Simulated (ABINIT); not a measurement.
An input for ABINIT 10.8.3 (CsSnBr3 (Pm-3m)):

```
acell 3*1.0 Angstrom
rprim 
  5.784800000000 0.000000000000 0.000000000000
  0.000000000000 5.784800000000 0.000000000000
  0.000000000000 0.000000000000 5.784800000000
ntypat 3
znucl 55 50 35
natom 5
typat 1 2 3 3 3
xred 
  0.000000000000 0.000000000000 0.000000000000
  0.500000000000 0.500000000000 0.500000000000
  0.500000000000 0.000000000000 0.500000000000
  0.500000000000 0.500000000000 0.000000000000
  0.000000000000 0.500000000000 0.500000000000
pp_dirpath "pseudos"
pseudos "Cs.upf, Sn.upf, Br.upf"
ecut 38
ngkpt 2 2 2
nshiftk 1
shiftk 0 0 0
kptopt 1
chksymbreak 0
iscf -2
irdden 1
istwfk *1
nband 443
nbdbuf 40
tolwfr 1e-09
nstep 60
prtvol 0
indata_prefix "in"
outdata_prefix "out"
tmpdata_prefix "tmp"
```

```sh
OMP_NUM_THREADS=1 mpirun -n 8 abinit run.abi > log
```

Estimate wall time and host memory on 8 MPI ranks of Arm Neoverse N1, shared host.

It took 26 min; on shared hardware allow 13 min to 52 min. Peak host memory was 1.3 GiB.

[Paths, hosts, dates, memory and timing lines, banners, echoed tables and standing remarks are left out of the program output.]

[Logs are printed without paths, hosts, clocks, repeated set-up lines and the standing remarks that a program may print on its own settings, such as how far it seeks lower states.]

[Runs of the session that timed out or met a known fault of the program may be left out.]

[Hosts, paths, dates, database ids (printed as entryN), source tags and the programs' standing remarks are cut or masked in the printed files.]

[G0W0 gaps are taken among the corrected bands and points alone; a level outside them can change the order at an edge.]

[Where the unnamed code stands beside ABINIT at settings called matched, ABINIT's density can come from a denser mesh and the files from another edition; pairs whose starting gaps differed by over 0.03 eV were left out, so agreement reads better than it is.]
